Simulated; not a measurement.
**V_N (+2) in a 54-atom cell of AlN (F-43m)**

Aim: the structure, spin and electronic states of V_N in AlN (F-43m) with charge +2. The model is a cell of 54 host atoms with 1 N taken out.

Calculated with an electronic-structure code; plane-wave PAW DFT, r2SCAN and PBEsol; relaxation and single points of a defect supercell at fixed charge in a uniform background.

## 1. The starting structure

The cell holds 53 atoms: 27 Al and 26 N. Its edges and angles: a = 9.269 Å, b = 9.269 Å, c = 9.269 Å, α = 60.0°, β = 60.0°, γ = 60.0°. It derives from AlN (space group F-43m). Nearest the centre at fractional (0.417, 0.417, 0.417): Al28 at 1.89 Å, Al32 at 1.89 Å, Al44 at 1.89 Å, Al27 at 1.89 Å, N24 at 3.09 Å, N29 at 3.09 Å, N31 at 3.09 Å, N12 at 3.09 Å. The cell carries charge +2.

Structure file:

```xyz
53
Lattice="0.0000 6.5542 6.5542 6.5542 0.0000 6.5542 6.5542 6.5542 0.0000" Properties=species:S:1:pos:R:3 pbc="T T T"
Al    0.0000    0.0000    0.0000
N     1.0924    1.0924    1.0924
Al    2.1847    2.1847    0.0000
N     3.2771    3.2771    1.0924
Al    4.3695    4.3695    0.0000
N     5.4618    5.4618    1.0924
Al    2.1847    0.0000    2.1847
N     3.2771    1.0924    3.2771
Al    4.3695    2.1847    2.1847
N     5.4618    3.2771    3.2771
Al    6.5542    4.3695    2.1847
N     7.6466    5.4618    3.2771
Al    4.3695    0.0000    4.3695
N     5.4618    1.0924    5.4618
Al    6.5542    2.1847    4.3695
N     7.6466    3.2771    5.4618
Al    8.7389    4.3695    4.3695
N     9.8313    5.4618    5.4618
Al    0.0000    2.1847    2.1847
N     1.0924    3.2771    3.2771
Al    2.1847    4.3695    2.1847
N     3.2771    5.4618    3.2771
Al    4.3695    6.5542    2.1847
N     5.4618    7.6466    3.2771
Al    2.1847    2.1847    4.3695
N     3.2771    3.2771    5.4618
Al    4.3695    4.3695    4.3695
Al    6.5542    6.5542    4.3695
N     7.6466    7.6466    5.4618
Al    4.3695    2.1847    6.5542
N     5.4618    3.2771    7.6466
Al    6.5542    4.3695    6.5542
N     7.6466    5.4618    7.6466
Al    8.7389    6.5542    6.5542
N     9.8313    7.6466    7.6466
Al    0.0000    4.3695    4.3695
N     1.0924    5.4618    5.4618
Al    2.1847    6.5542    4.3695
N     3.2771    7.6466    5.4618
Al    4.3695    8.7389    4.3695
N     5.4618    9.8313    5.4618
Al    2.1847    4.3695    6.5542
N     3.2771    5.4618    7.6466
Al    4.3695    6.5542    6.5542
N     5.4618    7.6466    7.6466
Al    6.5542    8.7389    6.5542
N     7.6466    9.8313    7.6466
Al    4.3695    4.3695    8.7389
N     5.4618    5.4618    9.8313
Al    6.5542    6.5542    8.7389
N     7.6466    7.6466    9.8313
Al    8.7389    8.7389    8.7389
N     9.8313    9.8313    9.8313
```

Screening for the image-charge correction: ε∞ = 4.64, ε0 = 8.51, computed on the host (DFPT, PBEsol, on the r2SCAN cell), and a cell off the functional's own equilibrium shifts the ionic part.

The cell's shortest repeat is 9.3 Å.

The total moment is held at 1 μB.

## 2. Relaxation, r2SCAN

Random displacements of about 0.05 Å break the site symmetry at the start, so that the relaxation can reach a distorted minimum if there is one. Forces are taken at one point at (¼, ¼, ¼). The cell holds 2 electrons fewer than the neutral one, with a uniform background that keeps it neutral on the whole. The electron count is odd, so at least one spin is unpaired; this run locks the moment at 1 μB.

The input, qp2_M1.relax/input.yaml:

```yaml
crystal:
  lattice:
    - [0.0, 2.18472995, 2.18472995]
    - [2.18472995, 0.0, 2.18472995]
    - [2.18472995, 2.18472995, 0.0]
  atoms:
    - { symbol: Al, position: [0.0, 0.0, 0.0] }
    - { symbol: "N", position: [0.25, 0.25, 0.25] }
  supercell: [3, 3, 3]
  defects: [{ vacancy: 27 }]
total_charge: 2
basis:
  ecutwfc: 500
  xc_grid: 2
hamiltonian:
  xc: r2scan
  pseudopotentials: { kind: paw, paw: { folder: soft_1 } }
kpoints:
  mp_grid: { grid: [1, 1, 1], shift: [0.25, 0.25, 0.25] }
magnetization:
  spin_polarized: true
  initial_magnetization: 1
  spin_locking: { lock_magnetization: hard }
scf:
  occupations: { method: fixed }
  max_iter: 80
output:
  forces: true
  charged_corrections: { epsilon: 4.64, static_epsilon: 8.51 }
relax:
  f_tol: 0.02
  max_steps: 80
  random_displacement: { amplitude: 0.05, seed: 1738 }
checkpoint:
  write: "../qp2_M1.relax.run"
  compress: false
  write_wavefunctions: true
  write_every: 100000
```

On the command line:

```console
> dft run input.yaml --threads 4 --pin off --max-ram 7536MiB --backend cpu --events-out ev --progress --plain --runs-dir out
```

Numbers of over 12 decimals in the logs are rounded to 6 here.

The program printed:

```text
[... repeated set-up lines and file paths are left out, and long positions are rounded to six places ...]
Warning: This run holds its total moment fixed (magnetization.spin_locking.lock_magnetization: hard) and mixes its density by anderson or broyden (scf.mixing.algorithm, typed or taken by auto). [...]
Engine: dft, x86_64-unknown-linux-gnu
Pseudopotentials: kind: paw
Pseudopotential: Al, paw, valence charge 3, recommended cutoff 500 eV (meta_gga), soft_1/Al.paw
Pseudopotential: N, paw, valence charge 5, recommended cutoff 500 eV (meta_gga), soft_1/N.paw
Functional definition: r2SCAN
  parameter k0 = 0.174
  parameter k1 = 0.065
  parameter a1 = 4.9479
  exchange = r2scan_x(k0 = k0, k1 = k1, a1 = a1)
  correlation = r2scan_c
Crystal: 53 atoms, lattice volume = 563.102 Å³
Basis set: ecut = 500 eV, 14331 PW (Γ), exchange–correlation on 144×144×144 points (8 copies of the dense FFT grid, shifted against one another)
Bands: 158, of which v1, the nominal top of the filled ones, is band 105 counted from 1 (104 counted from 0)
Symmetry: 1 space group operations
k-points: 1
Non-local potential: Al, projectors of the file, l = 0: 2, l = 1: 2, l = 2: 1
Non-local potential: N, projectors of the file, l = 0: 2, l = 1: 2, l = 2: 1
PAW form: soft (Blöchl's): semilocal exchange-correlation on the pseudo side does not see the compensation charge
PAW frozen core: Al, regenerated for the run's functional (the file was generated under x = pbe(κ = 0.804, μ = 0.219515), c = pbe(β = 0.066725))
PAW frozen core: N, regenerated for the run's functional (the file was generated under x = pbe(κ = 0.804, μ = 0.219515), c = pbe(β = 0.066725))
PAW one-centre angular grid: Al, 302 points (default); XC on 160 Gauss nodes
PAW one-centre angular grid: N, 302 points (default); XC on 160 Gauss nodes
Initial density: superposition of atomic densities (chi_scale 0.1, normalization cell, long waves kept (reshape's long-wave potential 0.17 eV rms))
Starting moments: Σ|m| = 1 μB on 53 of 53 sites
Initial wavefunctions: pseudopotential atomic-orbital guess
Functional: x = r2scan, c = r2scan; τ floored in thin density (d = 2e-4 eV/Å³)
SCF iter   1: F=—  HF=-24725.980420 eV  |F-HF|=—  |Δ(HF+E_count)|=         —  Δρ=7.31e-2 (↑7.18e-2 ↓7.31e-2)  dr2=1.53e2  dr2_τ=3.90e0  dr2_m=6.06e-2  M=1.000 μB ∫|m|=1.009 μB  β_m=1.20  ethr=3.10e-3  ⟨swp⟩=5.0  Hψ=1026  notcnv=0  defer=98
preconditioner: auto → Resta (q_TF=auto, 2.313 Å⁻¹)  ε∞=3.2  [insulator: Δε(μ)=2.285 eV  Ē_g=15.121 eV  n_scr=112 (ndim 8)  ℏωp=22.6 eV  f_vac=0.000  ε∞_Penn≈3.2]
spin=Collinear: Resta preconditioning applied to the charge; magnetization (m = ρ↑ − ρ↓) channel mixes plain (no charge-response kernel on spin).
SCF iter   2: F=—  HF=-24694.940209 eV  |F-HF|=—  |Δ(HF+E_count)|=    3.10e1  Δρ=3.63e-2 (↑3.63e-2 ↓3.60e-2)  dr2=3.95e1  dr2_τ=3.37e-1  dr2_m=1.51e-3  M=1.000 μB ∫|m|=1.067 μB  β_m=1.20  ethr=3.10e-3  ⟨swp⟩=3.0  Hψ=559  notcnv=0  defer=102  κ⁻¹=1.0e0(r=1)
SCF iter   3: F=—  HF=-24689.652162 eV  |F-HF|=—  |Δ(HF+E_count)|=    5.29e0  Δρ=1.80e-2 (↑1.80e-2 ↓1.80e-2)  dr2=4.41e0  dr2_τ=4.80e-2  dr2_m=2.78e-3  M=1.000 μB ∫|m|=1.098 μB  β_m=1.20  ethr=3.10e-3  ⟨swp⟩=3.0  Hψ=508  notcnv=0  defer=98  κ⁻¹=5.7e-2(r=2)
SCF iter   4: F=—  HF=-24690.246965 eV  |F-HF|=—  |Δ(HF+E_count)|=   5.95e-1  Δρ=1.46e-2 (↑1.21e-2 ↓1.46e-2)  dr2=2.84e0  dr2_τ=3.15e-2  dr2_m=8.66e-2  M=1.000 μB ∫|m|=1.226 μB  β_m=1.20  ethr=2.11e-3  ⟨swp⟩=2.0  Hψ=339  notcnv=0  defer=102  κ⁻¹=2.0e-2(r=3)
SCF iter   5: F=—  HF=-24690.488869 eV  |F-HF|=—  |Δ(HF+E_count)|=   2.42e-1  Δρ=1.06e-2 (↑9.69e-3 ↓1.06e-2)  dr2=1.81e0  dr2_τ=1.59e-2  dr2_m=1.03e-2  M=1.000 μB ∫|m|=1.197 μB  β_m=1.20  ethr=1.36e-3  ⟨swp⟩=2.0  Hψ=302  notcnv=0  defer=102  κ⁻¹=2.3e-3(r=4)
SCF iter   6: F=—  HF=-24690.493610 eV  |F-HF|=—  |Δ(HF+E_count)|=   4.74e-3  Δρ=3.52e-3 (↑3.12e-3 ↓3.52e-3)  dr2=2.11e-1  dr2_τ=2.01e-3  dr2_m=6.29e-3  M=1.000 μB ∫|m|=1.248 μB  β_m=1.20  ethr=8.67e-4  ⟨swp⟩=3.0  Hψ=441  notcnv=0  defer=101  κ⁻¹=5.0e-4(r=5)
SCF iter   7: F=—  HF=-24690.514298 eV  |F-HF|=—  |Δ(HF+E_count)|=   2.07e-2  Δρ=1.81e-3 (↑1.61e-3 ↓1.81e-3)  dr2=5.28e-2  dr2_τ=6.61e-4  dr2_m=3.01e-3  M=1.000 μB ∫|m|=1.192 μB  β_m=1.20  ethr=1.01e-4  ⟨swp⟩=2.5  Hψ=450  notcnv=0  defer=103  κ⁻¹=4.5e-4(r=6)
SCF iter   8: F=—  HF=-24690.518744 eV  |F-HF|=—  |Δ(HF+E_count)|=   4.45e-3  Δρ=1.00e-3 (↑9.71e-4 ↓1.00e-3)  dr2=2.16e-2  dr2_τ=1.57e-4  dr2_m=3.98e-4  M=1.000 μB ∫|m|=1.175 μB  β_m=1.20  ethr=2.52e-5  ⟨swp⟩=2.5  Hψ=389  notcnv=0  defer=103  κ⁻¹=1.2e-4(r=7)
SCF iter   9: F=—  HF=-24690.519727 eV  |F-HF|=—  |Δ(HF+E_count)|=   9.83e-4  Δρ=8.84e-4 (↑4.65e-4 ↓8.84e-4)  dr2=9.85e-3  dr2_τ=1.79e-4  dr2_m=1.01e-3  M=1.000 μB ∫|m|=1.171 μB  β_m=1.20  ethr=1.03e-5  ⟨swp⟩=2.5  Hψ=409  notcnv=0  defer=103  κ⁻¹=5.1e-5(r=8)
SCF iter  10: F=—  HF=-24690.519430 eV  |F-HF|=—  |Δ(HF+E_count)|=   2.96e-4  Δρ=4.59e-4 (↑3.04e-4 ↓4.59e-4)  dr2=3.20e-3  dr2_τ=2.79e-5  dr2_m=1.81e-4  M=1.000 μB ∫|m|=1.170 μB  β_m=1.20  ethr=4.71e-6  ⟨swp⟩=2.5  Hψ=418  notcnv=0  defer=103  κ⁻¹=3.1e-5(r=8)
SCF iter  11: F=—  HF=-24690.519755 eV  |F-HF|=—  |Δ(HF+E_count)|=   3.25e-4  Δρ=4.94e-4 (↑1.30e-4 ↓4.94e-4)  dr2=2.54e-3  dr2_τ=3.52e-5  dr2_m=2.75e-4  M=1.000 μB ∫|m|=1.171 μB  β_m=1.20  ethr=1.53e-6  ⟨swp⟩=2.0  Hψ=394  notcnv=0  defer=103  κ⁻¹=9.0e-5(r=8)
SCF iter  12: F=—  HF=-24690.519689 eV  |F-HF|=—  |Δ(HF+E_count)|=   6.58e-5  Δρ=2.32e-4 (↑1.22e-4 ↓2.32e-4)  dr2=6.12e-4  dr2_τ=4.79e-6  dr2_m=3.10e-5  M=1.000 μB ∫|m|=1.171 μB  β_m=1.20  ethr=1.21e-6  ⟨swp⟩=2.0  Hψ=319  notcnv=0  defer=103  κ⁻¹=4.9e-5(r=8)
SCF iter  13: F=—  HF=-24690.519717 eV  |F-HF|=—  |Δ(HF+E_count)|=   2.81e-5  Δρ=7.39e-5 (↑7.19e-5 ↓7.39e-5)  dr2=7.33e-5  dr2_τ=1.21e-6  dr2_m=5.69e-6  M=1.000 μB ∫|m|=1.173 μB  β_m=1.20  ethr=2.93e-7  ⟨swp⟩=2.0  Hψ=379  notcnv=0  defer=103  κ⁻¹=1.7e-5(r=8)
SCF iter  14: F=—  HF=-24690.519737 eV  |F-HF|=—  |Δ(HF+E_count)|=   1.93e-5  Δρ=4.27e-5 (↑4.27e-5 ↓3.36e-5)  dr2=2.16e-5  dr2_τ=2.20e-7  dr2_m=1.01e-6  M=1.000 μB ∫|m|=1.173 μB  β_m=1.20  ethr=3.51e-8  ⟨swp⟩=2.0  Hψ=386  notcnv=0  defer=103  κ⁻¹=1.3e-4(r=8)
SCF iter  15: F=—  HF=-24690.519746 eV  |F-HF|=—  |Δ(HF+E_count)|=   9.33e-6  Δρ=2.26e-5 (↑1.55e-5 ↓2.26e-5)  dr2=6.09e-6  dr2_τ=9.51e-8  dr2_m=4.75e-7  M=1.000 μB ∫|m|=1.173 μB  β_m=1.20  ethr=4.78e-9  ⟨swp⟩=3.0  Hψ=742  notcnv=0  κ⁻¹=8.2e-5(r=8)
SCF iter  16: F=—  HF=-24690.519747 eV  |F-HF|=—  |Δ(HF+E_count)|=   9.40e-7  Δρ=1.31e-5 (↑1.21e-5 ↓1.31e-5)  dr2=2.58e-6  dr2_τ=2.70e-8  dr2_m=2.15e-8  M=1.000 μB ∫|m|=1.173 μB  β_m=1.20  ethr=2.92e-9  ⟨swp⟩=3.0  Hψ=615  notcnv=0  κ⁻¹=2.3e-5(r=8)
[...]
relax step   5: F+E_penalty+E_count = -24692.84536938 eV  Δ(F+E_penalty+E_count) = -4.997e-1 eV  max|allowed force component| = 2.413e-1 eV/Å  Δτ_max = 0.0666 Å  (7 SCF iters, dr2 threshold 1.00e-4 eV, accepted)
relax step   6: F+E_penalty+E_count = -24692.85899907 eV  Δ(F+E_penalty+E_count) = -1.363e-2 eV  max|allowed force component| = 8.593e-2 eV/Å  Δτ_max = 0.0297 Å  (7 SCF iters, dr2 threshold 3.96e-6 eV, accepted)
relax step   7: F+E_penalty+E_count = -24692.86273844 eV  Δ(F+E_penalty+E_count) = -3.739e-3 eV  max|allowed force component| = 5.099e-2 eV/Å  Δτ_max = 0.0082 Å  (7 SCF iters, dr2 threshold 5.02e-7 eV, accepted)
relax step   8: F+E_penalty+E_count = -24692.86346225 eV  Δ(F+E_penalty+E_count) = -7.238e-4 eV  max|allowed force component| = 4.663e-2 eV/Å  Δτ_max = 0.0037 Å  (8 SCF iters, accepted)
relax step   9: F+E_penalty+E_count = -24692.86417818 eV  Δ(F+E_penalty+E_count) = -7.159e-4 eV  max|allowed force component| = 5.000e-3 eV/Å  Δτ_max = 0.0018 Å  (5 SCF iters, dr2 threshold 7.66e-7 eV, accepted)
iter 1 solved again at ethr=2.87e-10 eV; its pass at ethr=3.10e-3 eV (dr2=5.99e-7 eV) is discarded
SCF iter   1: F=—  HF=-24692.864178 eV  |F-HF|=—  |Δ(HF+E_count)|=         —  Δρ=5.50e-6 (↑5.50e-6 ↓5.45e-6)  dr2=6.00e-7  dr2_τ=3.87e-9  dr2_m=8.55e-10  M=1.000 μB ∫|m|=1.088 μB  β_m=1.20  ethr=2.87e-10  ⟨swp⟩=1.0  Hψ=746  notcnv=0  defer=94
SCF iter   2: F=—  HF=-24692.864178 eV  |F-HF|=—  |Δ(HF+E_count)|=   1.19e-9  Δρ=3.89e-6 (↑3.89e-6 ↓3.88e-6)  dr2=3.20e-7  dr2_τ=1.76e-9  dr2_m=2.98e-11  M=1.000 μB ∫|m|=1.088 μB  β_m=1.20  ethr=2.87e-10  ⟨swp⟩=1.0  Hψ=222  notcnv=0  defer=94  κ⁻¹=1.0e0(r=1)
SCF iter   3: F=-24692.864178 eV  HF=-24692.864178 eV  |F-HF|=3.66e-9  |Δ(HF+E_count)|=   3.23e-8  Δρ=1.12e-6 (↑1.10e-6 ↓1.12e-6)  dr2=3.81e-8  dr2_τ=2.73e-10  dr2_m=1.39e-10  M=1.000 μB ∫|m|=1.088 μB  ethr=4.78e-11  ⟨swp⟩=1.5  Hψ=790  notcnv=0
SCF 10 converged in 3 iterations: F = -24692.864178 eV  dr2 = 3.81e-8
relax step  10: F+E_penalty+E_count = -24692.86417828 eV  Δ(F+E_penalty+E_count) = -1.011e-7 eV  max|allowed force component| = 5.008e-3 eV/Å  Δτ_max = 0.0000 Å  (3 SCF iters, accepted)
NSCF: frozen V_eff on 1 k-points
the band table was solved once a step of the walk had ended and its energy, with any forces and stress, was formed, with the checks that follow a solve (1795 applications of the Hamiltonian). They found nothing against the state; [...]
iter 1 solved again at ethr=1.82e-11 eV; its pass at ethr=3.10e-3 eV (dr2=3.80e-8 eV) is discarded
SCF iter   1: F=—  HF=-24692.864178 eV  |F-HF|=—  |Δ(HF+E_count)|=         —  Δρ=1.12e-6 (↑1.10e-6 ↓1.12e-6)  dr2=3.80e-8  dr2_τ=2.74e-10  dr2_m=1.39e-10  M=1.000 μB ∫|m|=1.088 μB  β_m=1.20  ethr=1.82e-11  ⟨swp⟩=1.0  Hψ=880  notcnv=0
SCF iter   2: F=-24692.864178 eV  HF=-24692.864178 eV  |F-HF|=4.73e-10  |Δ(HF+E_count)|=   2.88e-9  Δρ=8.44e-7 (↑8.36e-7 ↓8.44e-7)  dr2=2.17e-8  dr2_τ=1.01e-10  dr2_m=7.03e-12  M=1.000 μB ∫|m|=1.088 μB  ethr=1.82e-11  ⟨swp⟩=2.0  Hψ=533  notcnv=0
SCF 11 converged in 2 iterations: F = -24692.864178 eV  dr2 = 2.17e-8
NSCF: frozen V_eff on 1 k-points
the band table was solved once a step of the walk had ended and its energy, with any forces and stress, was formed, with the checks that follow a solve (1276 applications of the Hamiltonian). They found nothing against the state; [...]
SCF converged after 2 iterations
Stability not checked: this state was not tested for a lower state beside it, because the mixer in use, unlike msr1, does not test its closes by its own steps (another_mixer; see scf.mixing.algorithm and scf.lower_state_search)
Magnetization: 1.0000 μB (105.0000 up, 104.0000 down)
Absolute magnetization: 1.0914 μB (∫|ρ↑−ρ↓|, with the PAW one-centre terms)
Spin contamination: 0.0042 ħ² per cell (⟨S²⟩ above its minimum at these occupations)
Per-site moments (μB) at R_I (Å): [(1.0282071751565192e-5, 0.778912), (0.001317, 0.777646), (0.00236398, 0.777680), [... 50 left out ...]
Free energy (F): -24692.864178 eV
Harris-Foulkes:  -24692.864178 eV  (|F-HF|=4.73e-10)
Internal energy: -24692.864178 eV  (E = F + TS)
E sigma→0 (E₀):  -24692.864178 eV
Fermi energy:    6.817335 (↑ 6.817335, ↓ 6.579333) eV
--- Per-component energies (eV) ---
  E_band       = 278.372189
  E_kinetic    = 4104.469886
  E_local      = -5806.698346  (includes V_loc(G=0)·N_el)
  E_nonlocal   = 1138.962098
  E_hartree    = 2194.263821
  E_xc         = -2519.053570
  E_vxc        = -3068.474568  (∫ρ·V_xc dr)
  E_paw        = -16203.333034  (= ΣΔE_a)
  E_vpaw       = -641.805144  (= ΣTr[D̂ρ^β])
  E_aug_tail   = -0.000218  (compensation charges beyond the density's cutoff)
  E_vtau       = 163.390963  (kinetic-family band-sum trace: ∫τ·v_τ [+ j·A + Jᵃ·Aᵃ] dr)
  E_ewald      = -7599.083211
  E_core_change = -2.391603  (= ΣΔE_core)
  E_smearing   = -0.000000  (= −TS)
  E_closure    = 0.000000  (closes the sum)
  E_deformation_potential = 34.006610  (in the stress; not in F)
  Σ components = -24692.864178   (vs F -24692.864178, Δ=0.00e0)
--- Forces (eV/Å), atoms counted from 1 ---
  atom   1  Al     0.00035857    -0.00022296     0.00001355
  atom   2  N      0.00121884    -0.00093851     0.00009879
  [... 9 atoms left out ...]
  atom  12  N      0.00092211    -0.00101649    -0.00082360
  [... 3 atoms left out ...]
  atom  16  N     -0.00032129    -0.00053394    -0.00150162
  [... 10 atoms left out ...]
  atom  27  Al    -0.00498329    -0.00058802    -0.00059496
  atom  28  Al     0.00001500     0.00430650     0.00212520
  atom  29  N     -0.00229708    -0.00175673    -0.00114217
  [... 1 atom left out ...]
  atom  31  N     -0.00003707     0.00087478    -0.00094037
  atom  32  Al     0.00167277     0.00116416     0.00411882
  atom  33  N     -0.00246304    -0.00075249    -0.00167298
  [... 10 atoms left out ...]
  atom  44  Al     0.00253362     0.00156915     0.00138774
  atom  45  N     -0.00184941    -0.00241502    -0.00219384
  [... 8 atoms left out ...]
  max |Σ_I F_I| component: 1.34e-2 eV/Å
--- Charged-cell corrections in eV (Makov–Payne, q = +2.000 e, ε = 8.510) ---
  F (periodic)     = -24692.864178  (uncorrected; the corrections below are reported, never added to it)
  E_corr1          = +1.183667  (monopole, q²α_M/2εL)
  F Makov-Payne    = -24691.680511  (F + E_corr1; no measured alignment; for a localised charge, not one spread in a band: unchecked)
  no potential alignment in this run, which stands beside a crystal: run the host's input off dft write-host-input, and read the two finished runs by dft place-levels (neither reads a slab, a wire or a sheet, whose cell leaves a vacuum)
--- Band table (eV) ---
  k-point 0 ↑: bands = ["-9.0173", "-8.3182", "-7.9921", "-7.9919", [... 150 left out ...] "17.7649", "17.7650", "18.1969", "18.2426"]
  k-point 0 ↓: bands = ["-8.9998", "-8.2979", "-7.9684", "-7.9682", [... 150 left out ...] "17.7631", "17.7631", "18.2370", "18.2787"]
--- Relaxed structure (10 steps of the walk, 10 accepted, 0 SCFs on fresh bases) ---
  F+E_penalty+E_count = -24692.86417828 eV   max|allowed force component| = 5.008e-3 eV/Å
  atoms:
    - { symbol: Al, position: [-2.364126270576792e-5, -0.000984, 0.000102] }
    - { symbol: N, position: [0.083967, 0.082987, 0.084093] }
    [... 9 atoms left out ...]
    - { symbol: N, position: [0.083383, 0.417019, 0.749627] }
    [... 3 atoms left out ...]
    - { symbol: N, position: [0.083382, 0.748526, 0.418123] }
    [... 10 atoms left out ...]
    - { symbol: Al, position: [0.323921, 0.322967, 0.324074] }
    - { symbol: Al, position: [0.324269, 0.323313, 0.695578] }
    - { symbol: N, position: [0.417931, 0.416963, 0.749765] }
    [... 1 atom left out ...]
    - { symbol: N, position: [0.417989, 0.748523, 0.083510] }
    - { symbol: Al, position: [0.324282, 0.694445, 0.324424] }
    - { symbol: N, position: [0.417930, 0.748657, 0.418068] }
    [... 10 atoms left out ...]
    - { symbol: Al, position: [0.695482, 0.323290, 0.324401] }
    - { symbol: N, position: [0.749648, 0.416960, 0.418062] }
    [... 8 atoms left out ...]
```

Wall time 3.6 min (4 threads of Intel Xeon Platinum 8259CL at 2.50GHz (Skylake/Cascade Lake), shared host); peak memory 1.8 GiB.

Relaxation path:

```csv
step,energy less that of the first step (eV),largest force component (eV/Å)
1,0.0000,1.6898
2,-1.2863,1.8818
3,-1.8132,1.2959
4,-1.8260,0.9253
5,-2.3256,0.2413
6,-2.3393,0.0859
7,-2.3430,0.0510
8,-2.3437,0.0466
9,-2.3444,0.0050
10,-2.3444,0.0050
```

The atoms that moved most (Å, from the sites as typed, ahead of the random displacement, the mean shift of all atoms taken out):

```csv
atom,dx,dy,dz,length
Al27,-0.129,-0.129,-0.129,0.224
Al44,-0.125,0.124,0.123,0.215
Al28,0.123,0.123,-0.125,0.214
Al32,0.123,-0.125,0.123,0.214
Al30,0.000,-0.021,-0.003,0.021
Al23,0.000,-0.003,-0.021,0.021
Al15,-0.003,-0.021,0.000,0.021
Al38,-0.021,-0.003,0.000,0.021
```

The largest force component ends at 0.0050 eV/Å, within the tolerance of 0.02 eV/Å. The energy fell by 2.34 eV, counted from the randomly displaced start.

Neighbours of the ideal centre at the end:

```csv
atom,distance (Å)
Al32,2.102
Al44,2.110
Al28,2.111
Al27,2.112
N26,3.079
N10,3.080
N31,3.082
N16,3.083
N22,3.084
N43,3.087
N12,3.088
N33,3.090
N39,3.092
N24,3.092
N45,3.094
N29,3.095
```

(Continued in part 2 of 2.)

[Logs are printed without paths, hosts, clocks, repeated set-up lines and the standing remarks that a program may print on its own settings, such as how far it seeks lower states.]

[Hosts, paths, dates, database ids (printed as entryN), source tags and the programs' standing remarks are cut or masked in the printed files.]

[A defect's name tells the site on which it was built; relaxed atoms can leave that site.]

[For some hosts the program warned that the k-mesh of the response run may be too coarse for force constants and the static dielectric constant; such warnings are not shown here.]
